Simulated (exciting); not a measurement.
Consider KPF6, space group R-3.

```cif
data_structure
_symmetry_space_group_name_H-M 'P 1'
_symmetry_Int_Tables_number 1
_cell_length_a 4.7232
_cell_length_b 4.7232
_cell_length_c 4.7232
_cell_angle_alpha 97.801
_cell_angle_beta 97.801
_cell_angle_gamma 97.801
_cell_volume 102.15
loop_
_atom_site_label
_atom_site_type_symbol
_atom_site_fract_x
_atom_site_fract_y
_atom_site_fract_z
_atom_site_occupancy
K1 K 0.50000 0.50000 0.50000 1
P2 P 0.00000 0.00000 0.00000 1
F3 F 0.92281 0.21813 0.26351 1
F4 F 0.73649 0.07719 0.78187 1
F5 F 0.78187 0.73649 0.07719 1
F6 F 0.07719 0.78187 0.73649 1
F7 F 0.21813 0.26351 0.92281 1
F8 F 0.26351 0.92281 0.21813 1
```

Absorber: atom 2, with 6 F at 1.62 Å (octahedral, site symmetry -3). Method: exciting, all-electron LAPW+lo, PBEsol, exchange and screened direct term (singlet BSE), 2×2×2 shifted k points, 40 conduction bands, |G+q| up to 3 bohr⁻¹ (2.5 in the exchange term), full RPA screening with nempty = 70, Lorentzian half width 0.45 eV.

Q: What does the P L₂,₃ spectrum look like, and is there a bound core exciton?

Bound core exciton? Yes on this mesh: the first bright state (over 5 % of the brightest) lies at -5.78 eV from the Kohn–Sham onset and at -6.51 eV from the lowest bare transition of its own mesh. Maxima (height): -5.7 eV (0.38), 4.3 eV (1.00) and 17.4 eV (0.28).

Energy from the Kohn–Sham onset, core level to the lowest empty state found on the meshes used; Im ε in relative units:

| E (eV) | Im ε |
| --- | --- |
| -8.0 | 0.02 |
| -7.5 | 0.03 |
| -7.0 | 0.05 |
| -6.5 | 0.11 |
| -6.0 | 0.29 |
| -5.5 | 0.32 |
| -5.0 | 0.25 |
| -4.5 | 0.15 |
| -4.0 | 0.07 |
| -3.5 | 0.04 |
| -3.0 | 0.03 |
| -2.5 | 0.02 |
| -2.0 | 0.02 |
| -1.5 | 0.02 |
| -1.0 | 0.03 |
| -0.5 | 0.03 |
| 0.0 | 0.03 |
| 0.5 | 0.04 |
| 1.0 | 0.06 |
| 1.5 | 0.09 |
| 2.0 | 0.12 |
| 2.5 | 0.16 |
| 3.0 | 0.25 |
| 3.5 | 0.44 |
| 4.0 | 0.87 |
| 4.5 | 0.93 |
| 5.0 | 0.75 |
| 5.5 | 0.51 |
| 6.0 | 0.30 |
| 6.5 | 0.19 |
| 7.0 | 0.14 |
| 7.5 | 0.11 |
| 8.0 | 0.09 |
| 8.5 | 0.08 |
| 9.0 | 0.08 |
| 9.5 | 0.07 |
| 10.0 | 0.08 |
| 10.5 | 0.08 |
| 11.0 | 0.08 |
| 11.5 | 0.07 |
| 12.0 | 0.07 |
| 12.5 | 0.07 |
| 13.0 | 0.07 |
| 13.5 | 0.08 |
| 14.0 | 0.09 |
| 14.5 | 0.10 |
| 15.0 | 0.11 |
| 15.5 | 0.13 |
| 16.0 | 0.16 |
| 16.5 | 0.24 |
| 17.0 | 0.26 |
| 17.5 | 0.28 |
| 18.0 | 0.27 |
| 18.5 | 0.26 |
| 19.0 | 0.24 |
| 19.5 | 0.20 |

Binding energies aren't converged on 8 k points, and fine structure above the first lines is partly noise of the mesh. The kernel cutoff is low for a compact core orbital, so the effect of exchange is a lower bound. The zero comes from the unshifted 3×3×3 ground-state mesh; it is exact only where the band minimum lies on that mesh. The conduction states carry no spin here, so the exchange coupling to the spinor core hole is only partly held. The Kohn–Sham onset, 126 eV, is no photon energy (tabulated edge of the element: 135 eV): the scale needs a rigid shift. Bands and screening come from semilocal DFT, whose small gap overscreens. Vibrations and energy-dependent lifetimes are left out. The structure is a Materials Project entry, computed there, and may be a hypothetical form.

Wall times in the study that this comes from, which may hold more runs than are used here (exciting, PBEsol, LAPW, KPF6, 8 atoms), all on 2 MPI ranks of Intel Xeon Platinum 8488C (Sapphire Rapids), shared host:

| run | k-mesh | empty bands | runs | wall time |
| --- | --- | --- | --- | --- |
| SCF | 3×3×3 | – | 2 | 6.1 to 8.7 min each |
| core-level BSE | 2×2×2 | 40 | 1 | 15 min |

Each time is that of one step. Some steps read the files of earlier runs, which need not all be listed here.

[Banner, clock and machine lines of the logs are left out without a mark of their own.]

[Logs are printed without paths, hosts, clocks, repeated set-up lines and the standing remarks that a program may print on its own settings, such as how far it seeks lower states.]

[Hosts, paths, dates, database ids (printed as entryN), source tags and the programs' standing remarks are cut or masked in the printed files.]
